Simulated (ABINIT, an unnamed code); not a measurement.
## CaO (P6_3/mmc): changed settings of a GW run in ABINIT

What do changed inputs do to GW on CaO (P6_3/mmc)?

Calculated with ABINIT 10.8.3; LDA and many-body steps on it, plane waves.

## 1. The structure

The structure is hexagonal, space group P6_3/mmc (No. 194). Conventional cell: a = 3.992 Å, b = 3.992 Å, c = 4.785 Å, α = 90.00°, β = 90.00°, γ = 120.00°. Nearest to Ca lie 5 O at 2.30 to 2.39 Å. Nearest to O lie 5 Ca at 2.30 to 2.39 Å. Farther neighbours and most contacts between anions are not listed.

The cell and positions are those that the Materials Project relaxed with its own functionals (PBE, PBE+U or r2SCAN), kept fixed. This is not the form that CaO usually takes at ambient conditions.

## 2. Screening, 3×3×2 mesh, 59 bands, screening to 114.3 eV

This step: ABINIT 10.8.3; RPA screening on LDA, plane waves, norm-conserving pseudopotentials.

The RPA dielectric matrix is built and inverted for each q.

The input, run.abi:

```
acell 3*1.0 Angstrom
rprim 
  3.991975824494 -0.000000000024 0.000000000000
  -1.995987912227 3.457152475317 0.000000000000
  0.000000000000 0.000000000000 4.784840010000
ntypat 2
znucl 20 8
natom 4
typat 1 1 2 2
xred 
  0.333333333333 0.666666666667 0.750000000000
  0.666666666667 0.333333333333 0.250000000000
  0.333333333333 0.666666666667 0.250000000000
  0.666666666667 0.333333333333 0.750000000000
pp_dirpath "pseudos"
pseudos "Ca.upf, O.upf"
ecut 36
ngkpt 3 3 2
nshiftk 1
shiftk 0 0 0
kptopt 1
chksymbreak 0
istwfk *1
occopt 1
irdwfk 1
optdriver 3
nband 59
ecuteps 4.2
inclvkb 2
awtr 1
symchi 1
indata_prefix "in"
outdata_prefix "out"
tmpdata_prefix "tmp"
```

Run with:

```
> OMP_NUM_THREADS=1 mpirun -n 4 abinit run.abi > log
```

Output:

```text
.Version 10.8.3 of ABINIT. v10.8.2 released Aug 2026.

 Symmetries : space group P6_3/m m c (#194); Bravais hP (primitive hexag.)
[... echo of the input left out ...]
== DATASET  1 ==================================================================
-   mpi_nproc: 4, omp_nthreads: 1 (-1 if OMP is not activated)

--- !DatasetInfo
iteration_state: {dtset: 1, }
dimensions: {natom: 4, nkpt: 6, mband: 59, nsppol: 1, nspinor: 1, nspden: 1, mpw: 4632, }
cutoff_energies: {ecut:  36.0, pawecutdg:  -1.0, }
electrons: {nelect:   3.20000000E+01, charge:   0.00000000E+00, occopt:   1.00000000E+00, tsmear:   1.00000000E-02, }

 SCREENING: Calculation of the susceptibility and dielectric matrices

 Based on a program developped by R.W. Godby, V. Olevano, G. Onida, and L. Reining.
 Incorporated in ABINIT by V. Olevano, G.-M. Rignanese, and M. Torrent.
.Using double precision arithmetic ; gwpc =  8

[... cell and pseudopotentials left out ...]
--------------------------------------------------------------------------------

 ==== K-mesh for the wavefunctions ====
 Number of points in the irreducible wedge :     6
[... list of points left out ...]
 Together with 24 symmetry operations and time-reversal symmetry
 yields    18 points in the full Brillouin Zone.

 ==== Q-mesh for the screening function ====
 Number of points in the irreducible wedge :     6
[... list of points left out ...]
 Together with 24 symmetry operations and time-reversal symmetry
 yields    18 points in the full Brillouin Zone.

 setmesh: FFT mesh size selected  =    24x   24x   36
          total number of points  =        20736

 vcoul_init : cutoff-mode = AUXILIARY_FUNCTION
 q-points for optical limit:   1
     1)      0.000010    0.000020    0.000030

- screening: taking advantage of time-reversal symmetry
- Maximum band index for partially occupied states nbvw = 16
- Remaining bands to be divided among processors   nbcw = 43
- Number of bands treated by each node ~10

 Number of electrons calculated from density =   32.0000; Expected =   32.0000
 average of density, n =  0.071809
 r_s =    1.4925
 omega_plasma =   25.8491 [eV]

 calculating chi0 at frequencies [eV] :
  1    0.000000E+00    0.000000E+00
  2    0.000000E+00    2.584910E+01

--------------------------------------------------------------------------------
  q-point number  1        q = ( 0.000000, 0.000000, 0.000000) [r.l.u.]
--------------------------------------------------------------------------------
[... chi0 elements left out ...]
 For q-point:  0.000010 0.000020 0.000030
  dielectric constant =   3.4479
  dielectric constant without local fields =   3.8338

  Average fulfillment of the sum rule on Im[epsilon] for q-point    1 :     42.43  [%]
[... wings left out ...]
  q-point number  2        q = ( 0.333333, 0.000000, 0.000000) [r.l.u.]
--------------------------------------------------------------------------------
[... chi0 elements left out ...]
  Average fulfillment of the sum rule on Im[epsilon] for q-point    2 :     53.28  [%]

 [... 4 further q-points ...]
```

It took 8.1 s on 4 MPI ranks of Arm Neoverse V2, shared host; peak memory 0.6 GiB; 32 s of CPU time.

Numbers from this step:

```yaml
eps_infinity_with_local_fields_on_this_mesh_along_the_program_s_q_direction: 3.448
the_same_without_local_fields: 3.834
plasma_frequency: 25.85 eV
plane_waves_in_the_screening_matrix: 177
```

Local fields lower ε∞ by 10 %. On a Γ-centred mesh this coarse the value itself is usually too large, while a short band sum pulls it down.

## 3. Base

The self-energy is evaluated for the states that the input lists, and the levels follow from it, in one-shot runs by the linearised quasiparticle equation.

This step: G0W0 on LDA, plane waves, norm-conserving pseudopotentials.

run.abi, as its differences from that of step 2:

```diff
@@ -25,8 +25,15 @@
 irdwfk 1
-optdriver 3
+optdriver 4
 nband 59
+gwcalctyp 0
+ecutsigx 36
+symsigma 1
+nkptgw 1
+kptgw 
+  0.0000000000 0.0000000000 0.0000000000
+bdgw 
+  15 19
 ecuteps 4.2
-inclvkb 2
-awtr 1
-symchi 1
+irdscr 1
+ppmodel 1
 indata_prefix "in"
```

Output:

```text
.Version 10.8.3 of ABINIT. v10.8.2 released Aug 2026.

 Symmetries : space group P6_3/m m c (#194); Bravais hP (primitive hexag.)
[... echo of the input left out ...]
== DATASET  1 ==================================================================
-   mpi_nproc: 4, omp_nthreads: 1 (-1 if OMP is not activated)

--- !DatasetInfo
iteration_state: {dtset: 1, }
dimensions: {natom: 4, nkpt: 6, mband: 59, nsppol: 1, nspinor: 1, nspden: 1, mpw: 4632, }
cutoff_energies: {ecut:  36.0, pawecutdg:  -1.0, }
electrons: {nelect:   3.20000000E+01, charge:   0.00000000E+00, occopt:   1.00000000E+00, tsmear:   1.00000000E-02, }

 SIGMA: Calculation of the GW corrections

 Based on a program developped by R.W. Godby, V. Olevano, G. Onida, and L. Reining.
 Incorporated in ABINIT by V. Olevano, G.-M. Rignanese, and M. Torrent.
.Using double precision arithmetic ; gwpc =  8

[... cell and pseudopotentials left out ...]
--------------------------------------------------------------------------------

 ==== K-mesh for the wavefunctions ====
 Number of points in the irreducible wedge :     6
[... list of points left out ...]
 Together with 24 symmetry operations and time-reversal symmetry
 yields    18 points in the full Brillouin Zone.

 ==== Q-mesh for screening function ====
 Number of points in the irreducible wedge :     6
[... list of points left out ...]
 Together with 24 symmetry operations and time-reversal symmetry
 yields    18 points in the full Brillouin Zone.

 vcoul_init : cutoff-mode = AUXILIARY_FUNCTION
 q-points for optical limit:   1
     1)      0.000010    0.000020    0.000030
 setmesh: FFT mesh size selected  =    36x   36x   50
          total number of points  =        64800

 Number of electrons calculated from density =   32.0000; Expected =   32.0000
 average of density, n =  0.071809
 r_s =    1.4925
 omega_plasma =   25.8491 [eV]

 === KS Band Gaps ===
  >>>> For spin  1
   Minimum direct gap =   3.0226 [eV], located at k-point      :   0.0000  0.0000  0.0000
   Fundamental gap    =   3.0226 [eV], Top of valence bands at :   0.0000  0.0000  0.0000
                                       Bottom of conduction at :   0.0000  0.0000  0.0000
 SIGMA fundamental parameters:
 PLASMON POLE MODEL  1
 number of plane-waves for SigmaX                 4603
 number of plane-waves for SigmaC and W            177
 number of plane-waves for wavefunctions          4603
 number of bands                                    59
 number of independent spin polarizations            1
 number of spinorial components                      1
 number of k-points in IBZ                           6
 number of q-points in IBZ                           6
 number of symmetry operations                      24
 number of k-points in BZ                           18
 number of q-points in BZ                           18
 number of frequencies for dSigma/dE                 9
 frequency step for dSigma/dE [eV]                0.25
 number of omega for Sigma on real axis              0
 max omega for Sigma on real axis  [eV]           0.00
 zcut for avoiding poles [eV]                     0.10

 EPSILON^-1 parameters (SCR file):
 dimension of the eps^-1 matrix on file            177
 dimension of the eps^-1 matrix used               177
 number of plane-waves for wavefunctions          4603
 number of bands                                    59
 number of q-points in IBZ                           6
 number of frequencies                               2
 number of real frequencies                          1
 number of imag frequencies                          1

 matrix elements of self-energy operator (all in [eV])

 Perturbative Calculation

--- !SelfEnergy_ee
iteration_state: {dtset: 1, }
kpoint     : [   0.000,    0.000,    0.000, ]
spin       : 1
KS_gap     :    3.023
QP_gap     :    4.544
Delta_QP_KS:    1.521
data: !SigmaeeData |
     Band     E0 <VxcDFT>   SigX SigC(E0)      Z dSigC/dE  Sig(E)    E-E0       E
       15   2.107 -17.717 -23.268   4.572   0.782  -0.278 -18.483  -0.766   1.340
       16   3.209 -19.263 -24.613   4.759   0.783  -0.277 -19.726  -0.463   2.746
       17   6.231  -8.815  -4.465  -3.109   0.853  -0.173  -7.757   1.058   7.290
       18   9.232 -13.968  -6.857  -3.703   0.838  -0.193 -11.112   2.856  12.088
       19   9.232 -13.968  -6.857  -3.703   0.838  -0.193 -11.112   2.856  12.088

== END DATASET(S) ==============================================================
================================================================================

 -outvars: echo values of variables after computation  --------
           etotal      0.0000000000E+00
            nband          59
             nkpt           6
          spgroup         194
 [... the other variables as echoed above ...]

 Calculation completed.
```

Elapsed: 2.8 s, on 4 MPI ranks; peak memory 0.14 GiB.

This step gave:

* G0W0 gap on the points computed: 4.544 eV
* starting gap on the mesh: 3.023 eV
* k of the valence top: 0, 0, 0
* k of the conduction bottom: 0, 0, 0
* Z at the valence top: 0.783
* Z at the conduction bottom: 0.853
* least direct G0W0 gap on the computed points: 4.544 eV

The gap on the mesh goes from 3.02 eV to 4.54 eV, a correction of +1.52 eV.

## 4. Broadening of the poles

run.abi, as its differences from that of step 3:

```diff
@@ -38,2 +38,3 @@
 ppmodel 1
+zcut 0.01 eV
 indata_prefix "in"
```

Output:

```text
.Version 10.8.3 of ABINIT. v10.8.2 released Aug 2026.

 Symmetries : space group P6_3/m m c (#194); Bravais hP (primitive hexag.)
[... echo of the input left out ...]
== DATASET  1 ==================================================================
-   mpi_nproc: 4, omp_nthreads: 1 (-1 if OMP is not activated)

--- !DatasetInfo
iteration_state: {dtset: 1, }
dimensions: {natom: 4, nkpt: 6, mband: 59, nsppol: 1, nspinor: 1, nspden: 1, mpw: 4632, }
cutoff_energies: {ecut:  36.0, pawecutdg:  -1.0, }
electrons: {nelect:   3.20000000E+01, charge:   0.00000000E+00, occopt:   1.00000000E+00, tsmear:   1.00000000E-02, }

 SIGMA: Calculation of the GW corrections

 Based on a program developped by R.W. Godby, V. Olevano, G. Onida, and L. Reining.
 Incorporated in ABINIT by V. Olevano, G.-M. Rignanese, and M. Torrent.
.Using double precision arithmetic ; gwpc =  8

[... cell and pseudopotentials left out ...]
--------------------------------------------------------------------------------

 ==== K-mesh for the wavefunctions ====
 Number of points in the irreducible wedge :     6
[... list of points left out ...]
 Together with 24 symmetry operations and time-reversal symmetry
 yields    18 points in the full Brillouin Zone.

 ==== Q-mesh for screening function ====
 Number of points in the irreducible wedge :     6
[... list of points left out ...]
 Together with 24 symmetry operations and time-reversal symmetry
 yields    18 points in the full Brillouin Zone.

 vcoul_init : cutoff-mode = AUXILIARY_FUNCTION
 q-points for optical limit:   1
     1)      0.000010    0.000020    0.000030
 setmesh: FFT mesh size selected  =    36x   36x   50
          total number of points  =        64800

 Number of electrons calculated from density =   32.0000; Expected =   32.0000
[...]
number of q-points in IBZ                           6
 number of symmetry operations                      24
 number of k-points in BZ                           18
 number of q-points in BZ                           18
 number of frequencies for dSigma/dE                 9
 frequency step for dSigma/dE [eV]                0.25
 number of omega for Sigma on real axis              0
 max omega for Sigma on real axis  [eV]           0.00
 zcut for avoiding poles [eV]                     0.01

 EPSILON^-1 parameters (SCR file):
 dimension of the eps^-1 matrix on file            177
 dimension of the eps^-1 matrix used               177
 number of plane-waves for wavefunctions          4603
 number of bands                                    59
 number of q-points in IBZ                           6
 number of frequencies                               2
 number of real frequencies                          1
 number of imag frequencies                          1

 matrix elements of self-energy operator (all in [eV])

 Perturbative Calculation

--- !SelfEnergy_ee
iteration_state: {dtset: 1, }
kpoint     : [   0.000,    0.000,    0.000, ]
spin       : 1
KS_gap     :    3.023
QP_gap     :    4.544
Delta_QP_KS:    1.521
data: !SigmaeeData |
     Band     E0 <VxcDFT>   SigX SigC(E0)      Z dSigC/dE  Sig(E)    E-E0       E
       15   2.107 -17.717 -23.268   4.572   0.783  -0.277 -18.483  -0.767   1.340
       16   3.209 -19.263 -24.613   4.759   0.783  -0.277 -19.726  -0.463   2.746
       17   6.231  -8.815  -4.465  -3.109   0.853  -0.173  -7.757   1.058   7.290
       18   9.232 -13.968  -6.857  -3.703   0.838  -0.193 -11.113   2.856  12.088
       19   9.232 -13.968  -6.857  -3.703   0.838  -0.193 -11.113   2.856  12.088

== END DATASET(S) ==============================================================
================================================================================

 -outvars: echo values of variables after computation  --------
           etotal      0.0000000000E+00
            nband          59
             nkpt           6
          spgroup         194
 [... the other variables as echoed above ...]

 Calculation completed.
```

Elapsed: 2.8 s, on 4 MPI ranks; peak memory 0.14 GiB; 11 s of CPU time.

This step gave:

```yaml
g0w0_gap_on_the_points_computed: 4.544 eV
starting_gap_on_the_mesh: 3.023 eV
k_of_the_valence_top: 0, 0, 0
k_of_the_conduction_bottom: 0, 0, 0
z_at_the_valence_top: 0.783
z_at_the_conduction_bottom: 0.853
least_direct_g0w0_gap_on_the_computed_points: 4.544 eV
```

Against G0W0 in ABINIT (3×3×2 mesh, 59 bands, screening to 114.3 eV, Godby-Needs plasmon pole), the gap moves by +0.000 eV.

## 5. Screening cutoff above the file's

run.abi, as its differences from that of step 4:

```diff
@@ -35,6 +35,5 @@
   15 19
-ecuteps 4.2
+ecuteps 16.8
 irdscr 1
 ppmodel 1
-zcut 0.01 eV
 indata_prefix "in"
```

Output:

```text
.Version 10.8.3 of ABINIT. v10.8.2 released Aug 2026.

 Symmetries : space group P6_3/m m c (#194); Bravais hP (primitive hexag.)
[... echo of the input left out ...]
== DATASET  1 ==================================================================
-   mpi_nproc: 4, omp_nthreads: 1 (-1 if OMP is not activated)

--- !DatasetInfo
iteration_state: {dtset: 1, }
dimensions: {natom: 4, nkpt: 6, mband: 59, nsppol: 1, nspinor: 1, nspden: 1, mpw: 4632, }
cutoff_energies: {ecut:  36.0, pawecutdg:  -1.0, }
electrons: {nelect:   3.20000000E+01, charge:   0.00000000E+00, occopt:   1.00000000E+00, tsmear:   1.00000000E-02, }

 SIGMA: Calculation of the GW corrections

 Based on a program developped by R.W. Godby, V. Olevano, G. Onida, and L. Reining.
 Incorporated in ABINIT by V. Olevano, G.-M. Rignanese, and M. Torrent.
.Using double precision arithmetic ; gwpc =  8

[... cell and pseudopotentials left out ...]
--------------------------------------------------------------------------------

 ==== K-mesh for the wavefunctions ====
 Number of points in the irreducible wedge :     6
[... list of points left out ...]
 Together with 24 symmetry operations and time-reversal symmetry
 yields    18 points in the full Brillouin Zone.

 ==== Q-mesh for screening function ====
 Number of points in the irreducible wedge :     6
[... list of points left out ...]
 Together with 24 symmetry operations and time-reversal symmetry
 yields    18 points in the full Brillouin Zone.

 vcoul_init : cutoff-mode = AUXILIARY_FUNCTION
 q-points for optical limit:   1
     1)      0.000010    0.000020    0.000030
 setmesh: FFT mesh size selected  =    36x   36x   50
          total number of points  =        64800

 Number of electrons calculated from density =   32.0000; Expected =   32.0000
[...]
number of q-points in IBZ                           6
 number of symmetry operations                      24
 number of k-points in BZ                           18
 number of q-points in BZ                           18
 number of frequencies for dSigma/dE                 9
 frequency step for dSigma/dE [eV]                0.25
 number of omega for Sigma on real axis              0
 max omega for Sigma on real axis  [eV]           0.00
 zcut for avoiding poles [eV]                     0.10

 EPSILON^-1 parameters (SCR file):
 dimension of the eps^-1 matrix on file            177
 dimension of the eps^-1 matrix used               177
 number of plane-waves for wavefunctions          4603
 number of bands                                    59
 number of q-points in IBZ                           6
 number of frequencies                               2
 number of real frequencies                          1
 number of imag frequencies                          1

 matrix elements of self-energy operator (all in [eV])

 Perturbative Calculation

--- !SelfEnergy_ee
iteration_state: {dtset: 1, }
kpoint     : [   0.000,    0.000,    0.000, ]
spin       : 1
KS_gap     :    3.023
QP_gap     :    4.544
Delta_QP_KS:    1.521
data: !SigmaeeData |
     Band     E0 <VxcDFT>   SigX SigC(E0)      Z dSigC/dE  Sig(E)    E-E0       E
       15   2.107 -17.717 -23.268   4.572   0.782  -0.278 -18.483  -0.766   1.340
       16   3.209 -19.263 -24.613   4.759   0.783  -0.277 -19.726  -0.463   2.746
       17   6.231  -8.815  -4.465  -3.109   0.853  -0.173  -7.757   1.058   7.290
       18   9.232 -13.968  -6.857  -3.703   0.838  -0.193 -11.112   2.856  12.088
       19   9.232 -13.968  -6.857  -3.703   0.838  -0.193 -11.112   2.856  12.088

== END DATASET(S) ==============================================================
================================================================================

 -outvars: echo values of variables after computation  --------
           etotal      0.0000000000E+00
            nband          59
             nkpt           6
          spgroup         194
 [... the other variables as echoed above ...]

 Calculation completed.
```

Wall time 2.8 s (4 MPI ranks); peak memory 0.14 GiB; 11 s of CPU time.

The run ended normally, though the input holds a fault or crude settings.

The fault put into this input: screening cutoff above the file's. It printed a gap of 4.54 eV, the value of the sound run: the program fell back on what its files hold, so an unchanged gap is no proof of convergence.

## 6. Side by side

Times are wall times on 4 MPI ranks of Arm Neoverse V2, shared host, good to a factor of about two. A run's time includes the screening step that it read.

```
                    run   mesh  bands  screening cutoff (eV)  DFT gap (eV)  gap on the mesh (eV)  direct (eV)  ε∞ used  time
                   base  3×3×2     59                  114.3         3.023                 4.544        4.544     3.45  11 s
broadening of the poles  3×3×2     59                  114.3         3.023                 4.544        4.544     3.45  11 s
```

## 7. What came out

```
base                    : 4.544 eV
broadening of the poles : 4.544 eV
known limits            : not at the basis limit; coarse k mesh
```

Broadening of the poles: no change against base (keys changed: zcut). Bands and cutoff are finite, so the gap is not at the basis limit. The miss can reach some tenths of an eV and take either sign; the mesh is an error of its own. In the G0W0 runs levels were corrected at 1 k point alone, so a gap called «on the mesh» is the least over those, and an edge elsewhere would be missed. The 3×3×2 mesh is coarse for this cell, which bears on the long-range parts of exchange and screening.

[Paths, hosts, dates, memory and timing lines, banners, echoed tables and standing remarks are left out of the program output.]

[Logs are printed without paths, hosts, clocks, repeated set-up lines and the standing remarks that a program may print on its own settings, such as how far it seeks lower states.]

[Runs of the session that timed out or met a known fault of the program may be left out.]

[Hosts, paths, dates, database ids (printed as entryN), source tags and the programs' standing remarks are cut or masked in the printed files.]

[G0W0 gaps are taken among the corrected bands and points alone; a level outside them can change the order at an edge.]

[Where the unnamed code stands beside ABINIT at settings called matched, ABINIT's density can come from a denser mesh and the files from another edition; pairs whose starting gaps differed by over 0.03 eV were left out, so agreement reads better than it is.]
